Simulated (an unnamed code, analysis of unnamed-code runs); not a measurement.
# Charge state +1 of Al_i (6-fold void) in AlN (F-43m), part 2 of 2

Wanted: the geometry of Al_i (6-fold void) at charge +1 in AlN (F-43m), and the states that it brings. We take a cell of 54 host atoms with 1 Al put in.

unnamed code; plane-wave PAW DFT, PBE; relaxation and single points of a defect supercell at fixed charge in a uniform background.

So far: The starting structure; Relaxing the atoms, PBE.

**3. Single point**

Level of this step: plane-wave PAW DFT, PBE; single point of a charged defect supercell on the structure relaxed with PBE; PAW set soft_1 (unnamed code).

Defect states can disperse in a cell of this size, so the energy is taken again at a 2×2×2 shifted mesh, on the relaxed structure. This run also reports how far each state near the gap is spread, and the spin density at the nuclei.

The sampling is now a 2×2×2 shifted mesh.

qp1_M2.point/input.yaml reads:

```yaml
crystal:
  checkpoint: "../qp1_M2.relax_smeared.run"
  host: checkpoint
total_charge: 1
basis:
  ecutwfc: 420
  xc_grid: 2
hamiltonian:
  xc: pbe
  pseudopotentials: { kind: paw, paw: { folder: soft_1 } }
kpoints:
  mp_grid: { grid: [2, 2, 2], shift: [0.5, 0.5, 0.5] }
magnetization:
  spin_polarized: true
  initial_magnetization: 2
  spin_locking: { lock_magnetization: hard }
scf:
  occupations: { method: fermi_dirac, width: 0.01 }
  max_iter: 60
output:
  forces: true
  eigenvalues: true
  charged_corrections:
    epsilon: 4.64
    static_epsilon: 8.51
    defect_position: [0.875, 0.208333, 0.208333]
  eigenstates: { localisation: true }
  populations: true
  efg: {}
  band_densities: [{ bands: [v1, v1] }, { bands: [c1, c1] }]
  write_density: true
  write_potential: true
  volumetric_format: npy
checkpoint:
  read: "../qp1_M2.relax_smeared.run"
  write: "../qp1_M2.point.run"
  compress: false
  write_wavefunctions: false
  write_every: 100000
```

Command:

```
$ dft run input.yaml --threads 4 --pin off --max-ram 7536MiB --backend cpu --events-out ev --progress --plain --runs-dir out
```

Numbers of over 12 decimals in the logs are rounded to 6 here.

What it wrote:

```text
[...]
Warning: the atoms were moved onto the symmetric positions of the space group found under crystal.symmetry.tolerance 1.0e-5 (fractional; [...]
Warning: checkpoint.read: the run can stay near the saved state's solution: 11 site(s) moved relative to the saved geometry (max |Δs| = 3.045e-6 fractional); [...]
crystal.checkpoint: the structure is that of <dir>, a `relax` run, at its step 27: its result, under pbe at a charge of 1 e; 55 atoms read, 0 with a starting moment; crystal.structure_sha256 for this input is
[...]
Crystal: 55 atoms, lattice volume = 575.972 Å³
Basis set: ecut = 420 eV, 11191 PW (Γ), exchange–correlation on 128×128×128 points (8 copies of the dense FFT grid, shifted against one another)
Bands: 165, of which v1, the nominal top of the filled ones, is band 109 counted from 1 (108 counted from 0)
Symmetry: 2 space group operations
[...]
k-points: 3 of 8 (time reversal used)
[...]
Starting moments: Σ|m| = 2 μB on 55 of 55 sites; this step starts from the density that it was given
[...]
iter 1 solved again at ethr=2.33e-4 eV; its pass at ethr=3.10e-3 eV (dr2=5.07e-1 eV) is discarded
[...]
SCF iter  12: F=-25493.537538 eV  HF=-25493.537538 eV  |F-HF|=1.78e-9  |Δ(HF+E_count)|=  8.33e-10  Δρ=2.99e-7 (↑2.99e-7 ↓2.74e-7)  dr2=2.56e-9  dr2_m=4.12e-11  M=2.000 μB ∫|m|=2.068 μB  ethr=4.44e-12  ⟨swp⟩=6.0  Hψ=3733  notcnv=0
SCF 1 converged in 12 iterations: F = -25493.537538 eV  dr2 = 2.56e-9
[...]
SCF converged after 12 iterations
[...]
Magnetization: 2.0000 μB (110.0000 up, 108.0000 down)
Absolute magnetization: 2.0698 μB (∫|ρ↑−ρ↓|, with the PAW one-centre terms)
[...]
Per-site moments (μB) at R_I (Å): [(0.022452, 0.755096), (0.00139503, 0.743559), (0.00469208, 0.752013), [... 52 left out ...]
Free energy (F): -25493.537538 eV
[...]
Internal energy: -25493.534527 eV  (E = F + TS)
E sigma→0 (E₀):  -25493.536033 eV
Entropy (-TS):   -0.003011 eV (-0.055 meV/atom)
Fermi energy:    10.765589 (↑ 10.977095, ↓ 8.751689) eV
[...]
--- Forces (eV/Å), atoms counted from 1 ---
  atom   1  Al     0.14433937     0.11904386     0.11904386
  atom   2  N     -0.24468849     0.20389722     0.20389722
  atom   3  Al    -0.03270118     0.04123825    -0.09707630
  [... 3 atoms left out ...]
  atom   7  Al    -0.03270118    -0.09707630     0.04123825
  [... 1 atom left out ...]
  atom   9  Al     0.02170465     0.02310118     0.02310118
  [... 28 atoms left out ...]
  atom  38  N     -0.15943284    -0.18822748    -0.18822748
  [... 1 atom left out ...]
  atom  40  N      0.21128465     0.19270682    -0.12270038
  [... 3 atoms left out ...]
  atom  44  N      0.21128465    -0.12270038     0.19270682
  atom  45  Al     0.11298172    -0.08771679    -0.08771679
  atom  46  N     -0.03671053     0.08663498     0.08663498
  [... 8 atoms left out ...]
  atom  55  Al    -0.11852862    -0.05479784    -0.05479784
  max |Σ_I F_I| component: 2.01e-5 eV/Å
--- PAW observables at the nuclei: V_zz in 10²¹ V/m², potentials from the cell's mean, atoms counted from 1 ---
  [... 2 lines on atoms farther from the defect left out ...]
  atom   2  N  V_zz =    +0.328574   η = 0.3611   by run symmetry: allowed
            electrostatic potential = -515.652520 V   contact ρ = 1415.505111 e/Å³   contact ρ_s (e/Å³): all electrons +0.295848, valence +0.288918
  atom   3  Al V_zz =    -4.330058   η = 0.8408   by run symmetry: allowed
[...]
atom   7  Al V_zz =    -4.330058   η = 0.8408   by run symmetry: allowed
[...]
atom   9  Al V_zz =    +0.295491   η = 0.8503   by run symmetry: allowed
[...]
atom  38  N  V_zz =    +0.206540   η = 0.2910   by run symmetry: allowed
[...]
atom  40  N  V_zz =    +0.484803   η = 0.2394   by run symmetry: allowed
[...]
atom  44  N  V_zz =    +0.484803   η = 0.2394   by run symmetry: allowed
[...]
atom  45  Al V_zz =    -4.135412   η = 0.8604   by run symmetry: allowed
[...]
atom  46  N  V_zz =    +0.419922   η = 0.4925   by run symmetry: allowed
[...]
atom  55  Al V_zz =    -0.931182   η = 0.3122   by run symmetry: allowed
[...]
--- Charged-cell corrections in eV (Makov–Payne, q = +1.000 e, ε = 4.640 of the electrons, 8.510 with the ions) ---
[...]
E_corr1          = +0.538654  (monopole, q²α_M/2εL)
  F Makov-Payne    = n/a  (the rows are of the electrons' constant alone; dft place-levels tells what screens the charge)
[...]
--- Band table (eV; the first three rows and the last of 6) ---
[...]
[... further k-points left out ...]
--- Löwdin populations: 55 sites ---
  site symbol       q [e]    m [muB]
     0     Al      2.0194     0.1881
     1      N      5.9335     0.0114
     2     Al      1.9350     0.0466
  [... 3 atoms left out ...]
     6     Al      1.9350     0.0466
  [... 1 atom left out ...]
     8     Al      1.9222     0.0281
  [... 28 atoms left out ...]
    37      N      5.9506     0.0308
  [... 1 atom left out ...]
    39      N      5.9455     0.0118
  [... 3 atoms left out ...]
    43      N      5.9455     0.0118
    44     Al      1.9296     0.0411
    45      N      5.9972     0.0045
  [... 8 atoms left out ...]
    54     Al      2.0517     0.0672
  spilling = 0.008473 (of n_electrons = 218.000000)
--- Band densities, each state counted as filled ---
  window                                       electrons  max residual (eV)  cut levels
  bands: [v1, v1]                    1.000000 + 1.000000             1.6e-4           0
  bands: [c1, c1]                    1.000000 + 1.000000             1.6e-4           0
```

The job ended after 24 s (4 threads of Intel Xeon 6975P-C (Granite Rapids), shared host; peak memory 2.2 GiB).

Under PBE at a 2×2×2 shifted mesh the largest force component on this structure is 0.24 eV/Å, so it isn't at rest in these settings.

From eigenstates.tsv, first k-point; energies on the run's zero. The participation number counts the atoms that a state is spread over, of 55; bands count from 0.

| spin | band | energy (eV) | occupation | participation | largest share on | share |
| --- | --- | --- | --- | --- | --- | --- |
| down | 102 | 6.572 | 1.00 | 16.7 | N10 | 0.16 |
| down | 103 | 6.615 | 1.00 | 24.3 | N18 | 0.10 |
| down | 104 | 6.660 | 1.00 | 22.2 | N36 | 0.11 |
| down | 105 | 6.673 | 1.00 | 22.1 | N36 | 0.12 |
| down | 106 | 6.933 | 1.00 | 17.8 | N18 | 0.11 |
| down | 107 | 6.948 | 1.00 | 17.5 | N20 | 0.10 |
| down | 108 | 11.130 | 0.00 | 37.4 | Al1 | 0.08 |
| down | 109 | 11.210 | 0.00 | 47.8 | N40 | 0.04 |
| down | 110 | 11.229 | 0.00 | 46.8 | Al55 | 0.04 |
| down | 111 | 11.380 | 0.00 | 47.4 | Al39 | 0.04 |
| down | 112 | 11.951 | 0.00 | 42.9 | Al45 | 0.05 |
| up | 104 | 6.652 | 1.00 | 22.1 | N36 | 0.11 |
| up | 105 | 6.663 | 1.00 | 22.1 | N36 | 0.12 |
| up | 106 | 6.917 | 1.00 | 18.2 | N18 | 0.10 |
| up | 107 | 6.935 | 1.00 | 17.3 | N20 | 0.11 |
| up | 108 | 10.324 | 1.00 | 17.3 | Al1 | 0.16 |
| up | 109 | 10.968 | 0.71 | 46.0 | Al19 | 0.04 |
| up | 110 | 10.986 | 0.29 | 43.3 | Al41 | 0.04 |
| up | 111 | 11.161 | 0.00 | 47.4 | Al55 | 0.04 |
| up | 112 | 11.639 | 0.00 | 49.3 | Al1 | 0.04 |
| up | 113 | 11.694 | 0.00 | 42.3 | Al45 | 0.05 |
| up | 114 | 11.812 | 0.00 | 41.0 | Al3 | 0.04 |

Valence electrons by atom (Löwdin), nearest atoms first, with the excess over far atoms of the same element, which can also hold differences between inequivalent host sites (the log counts sites from 0):

```
atom  distance from the centre (Å)  electrons  excess
Al55                          0.94      2.052   0.096
 N40                          1.74      5.946  -0.042
 N44                          1.74      5.946  -0.042
  N2                          1.75      5.934  -0.054
Al45                          2.01      1.930  -0.027
 Al3                          2.04      1.935  -0.021
 Al7                          2.04      1.935  -0.021
 N38                          2.75      5.951  -0.037
```

The atoms' spheres hold 0.29 of the 2 μB, none over 0.03 μB.

Contact couplings A = (2/3) μ0 ge μB gN μN ρs / (2S h), for each element's most abundant magnetic isotope:

| atom | isotope | distance from the centre (Å) | contact spin density (e/Å³) | A (MHz) |
| --- | --- | --- | --- | --- |
| Al1 | 27Al | 3.20 | 0.525 | 45.3 |
| Al37 | 27Al | 4.77 | 0.208 | 17.9 |
| N38 | 14N | 2.75 | 0.715 | 17.1 |
| N42 | 14N | 4.18 | 0.481 | 11.5 |
| N50 | 14N | 4.18 | 0.481 | 11.5 |
| Al41 | 27Al | 3.62 | 0.127 | 11.0 |
| Al49 | 27Al | 3.63 | 0.127 | 11.0 |
| N6 | 14N | 4.26 | 0.440 | 10.5 |
| N14 | 14N | 4.26 | 0.440 | 10.5 |
| N40 | 14N | 1.74 | 0.397 | 9.5 |

Spin density in the ac plane at fractional y = 0.208, through the centre, with atoms of Al within 0.45 Å of it.

Ten even steps from '_' (-0.06 × 1e-2 e/Å³) to '@' (2.10 × 1e-2 e/Å³), each cell a mean:
```
::____::++####**==::____..::--====--::____::==++++==
::..__..--**%%%%**--..____::--======::..__..::======
::..____..==**##**==..____..::--==--::..____..::----
....______..--==++--..______....::::::..______....::
..__________..::::::..__________......____________..
____......__________________....____________________
____::----::..____________..::::::..________......__
____--++++==--::..______..::--++++==::____..........
..__..==++++==--::..____..--==**##**==..__..::::::::
..____::--====--::..____..::==**##**==::____..::::::
....____..::----::..______..--++****==::..__....::::
....______....::::..________..--====--::______....::
....____________....__________..::--::..________....
________________________________......______________
________........____________..____________........__
______..::::--::::..______..::::....____..::--::::..
..____..::--------::______..--====--..__::======--::
::..____..::--==--::..____..--++****==::::==****++--
::..______..::----::..____..::++##@@%%++..--++**++==
::..________..::::::..______..--**@@@@##::__::====--
..____________........________..--**##**::____::::::
________....____________________..::----::::::::::..
______::::::::..________..........______..--==++==::
..____::==++++==::______..::------::______--++**++--
```
Columns run along a (9.3 Å), rows up along c (9.3 Å). Atoms in or near the plane, at fractional coordinates: Al at (0.84, 0.16).

Electrostatic potential energy in the ac plane at fractional y = 0.208, through the centre, with atoms of Al within 0.45 Å of it. With pseudopotentials it is smooth inside the atoms' cores, unlike the true potential.

Ten even steps from '_' (-1 eV) to '@' (12 eV), each cell a mean:
```
##**++****########**++++**%%%%%%####******##########
%%%%%%##########%%%%%%%%%%%%%%%%########%%%%%%%%%%%%
@@@@@@@@@@%%%%%%%%%%@@@@@@@@@@%%%%%%%%%%@@@@@@%%%%%%
%%@@@@@@@@@@%%%%##%%@@@@@@@@@@%%%%##%%@@@@@@@@@@%%%%
**##@@@@@@@@%%##****##@@@@@@@@%%##**##%%@@@@@@@@%%##
--==**%%@@@@%%##==--==##@@@@@@%%**==--++%%@@@@@@##++
::..--##%%@@%%##==....==##@@@@%%**--__::**%%@@@@%%++
==::::++##%%%%%%**--..--**%%%%%%##++::::++##%%%%%%##
##++++**##%%%%%%##**++++**##%%%%%%##**++**##%%%%%%%%
%%%%%%%%%%%%%%%%%%%%%%%%%%%%%%##%%%%%%%%%%%%%%%%%%%%
%%@@@@@@@@@@%%%%%%%%@@@@@@@@%%####%%%%@@@@@@@@%%%%%%
%%@@@@@@@@@@%%%%##%%@@@@@@@@@@%%####%%@@@@@@@@@@%%%%
**##%%@@@@@@%%##****##@@@@@@@@%%**++**##@@@@@@@@%%**
--==**%%@@@@%%##==--++##@@@@@@%%**====++%%@@@@@@##++
::..--**%%@@%%##==....++##%%@@%%**==----**%%@@@@%%**
==::::++##%%%%##**--::==**%%%%%%##**==--++##%%%%%%##
##++++**##%%%%%%##**++++##%%%%%%##**++--==**##%%%%%%
%%%%##%%%%%%%%%%%%%%%%%%%%%%%%%%##**--..__::==**##%%
%%@@@@@@@@@@%%%%%%%%@@@@@@@@@@%%##**::________--**%%
%%%%@@@@@@@@%%%%##%%@@@@@@@@@@%%%%**--____==____==##
**##%%@@@@@@%%##****##@@@@@@@@%%##**==____++--__..++
==++**%%@@@@%%##==--++##@@@@@@%%**++==--__________--
----==**%%%%%%##==....==##%%@@%%**==------..____..==
++==--++**##%%##**--..--**%%%%%%##++====++**++==++**
```
Columns run along a (9.3 Å; values clipped at the 3rd and 97th percentile), rows up along c (9.3 Å). Atoms in or near the plane, at fractional coordinates: Al at (0.84, 0.16).

Valence density in the ac plane at fractional y = 0.208, through the centre, with atoms of Al within 0.45 Å of it. It is the smooth field of the valence electrons, not physical close to the nuclei.

Ten even steps from '_' (0.06 e/Å³) to '@' (0.71 e/Å³), each cell a mean:
```
::----::..______..::--==::..______..::----....______
____....____________......____________....__________
____________________________________________________
______________....______________....________________
::::__________..--::..________..::::::..________..::
**++--..______::++**==::______..--++++--..______..--
##@@**--______::++%%%%==..____..--**@@##--..____..--
++%%##==..____..--**##++::..____::==##%%++::______::
::==++--..______..::==--::..______::--==--::________
__........__________......__________........________
____________________________________________________
..____________....________________________________..
--::..________::----..__________..::::..________..::
**++--..______::++**==::________::++++--..______..--
##%%**--______::++%%%%==..______::++%%##--..____..--
==##**==..____..--**##++::______..==##%%++::______..
..------..______..::==--::..______::==**++--..______
____....____________......________..::--==--..______
__________________________________....::........____
..______________..______________..::::..____....::..
--::__________..::::..________..::====--..____..--==
##++--..______::==**==::______..--**%%**==....::==**
%%@@**::______..==##%%==::______::**@@@@++--....--++
++##**--..____..::++##**--..____..--**##++::......--
```
Columns run along a (9.3 Å), rows up along c (9.3 Å). Atoms in or near the plane, at fractional coordinates: Al at (0.84, 0.16).

From the caveats of place-levels on the PBE run of this state at a 2×2×2 shifted mesh, each cut to its opening words:

- charge +1 (2 μB): how wide its charge is, is not read beside other atoms or cores, and a band state would take no correction
- charge +1 (2 μB): its alignment with the host at atomic sites is doubtful: the mean over the far sites moves by -0.1056 eV from their farther parts to their nearer, more than [...]
- charge +1 (2 μB): the host's ions (past the first shell or, of a walk that freed a part, those that it held) aren't shown at rest: they stand up to 0.372 Å off their sites, 4.16 [...]
- charge +1 (2 μB): the far atoms show a dipole or second moment of the defect's charge, for which the correction takes or leaves out 0.366 eV: further moments aren't read, and [...]
- charge +1 (2 μB): its displacements don't fall off away from the defect: farther atoms stand 0.016 Å off the host's places
- charge +1 (2 μB): its moments are held at its close (magnetization.spin_locking), by a field of 0.207 eV a Bohr magneton, and its energy and levels are of the state that this [...]

**4. Results**

| Quantity | Value |
| --- | --- |
| charge | +1 |
| total moment | 2.00 μB, locked in the input |
| energy over the lowest state of this charge, uncorrected | 0.52 eV |
| energy gained in the first finished relaxation of this state as set up | 13.36 eV, from the start as set up |
| largest displacement from the places given at the start | 0.94 Å |
| neighbours of Al55 | N 1.80, N 1.81, N 1.83, N 1.83, Al 2.42, Al 2.42, Al 2.44, Al 2.44, Al 2.44 Å |
| states at the filling edge | filled in part |

In words: At charge +1 the cell relaxes by 13.36 eV from its start (a figure that depends in part on that start) in its first finished relaxation; after the last one (PBE) atoms stand up to 0.94 Å from the places given at the start. place-levels (PBE) holds charge +1 at 0 μB (lowest) and 2 μB (0.52 eV over the lowest), and puts (+1/0) at 3.73 eV (with band filling) above the valence top, with a gap of 3.31 eV. Another run of this charge, with another spin or start, lies 0.52 eV lower under PBE at a 2×2×2 shifted mesh, so this is not the ground state. The energy fell by 13.358 eV from the randomly displaced start; against the sites as typed, Al55 ends farthest off, by 0.94 Å, once the mean shift is taken out. Al55 ends 0.94 Å from where it was put, so the defect's name tells the start alone. Under PBE at a 2×2×2 shifted mesh, some levels at the filling edge are filled in part, under a smearing of 0.01 eV. Under PBE the spin or a carrier reads as spread out; as far as it is, those hyperfine couplings shrink as the cell grows and aren't those of a centre alone. What this leaves open: PBE makes the gap too small and tends to spread out bound carriers; force components of up to 0.24 eV/Å remain in a run at the final settings.

[Logs are printed without paths, hosts, clocks, repeated set-up lines and the standing remarks that a program may print on its own settings, such as how far it seeks lower states.]

[Hosts, paths, dates, database ids (printed as entryN), source tags and the programs' standing remarks are cut or masked in the printed files.]

[A defect's name tells the site on which it was built; relaxed atoms can leave that site.]

[For some hosts the program warned that the k-mesh of the response run may be too coarse for force constants and the static dielectric constant; such warnings are not shown here.]
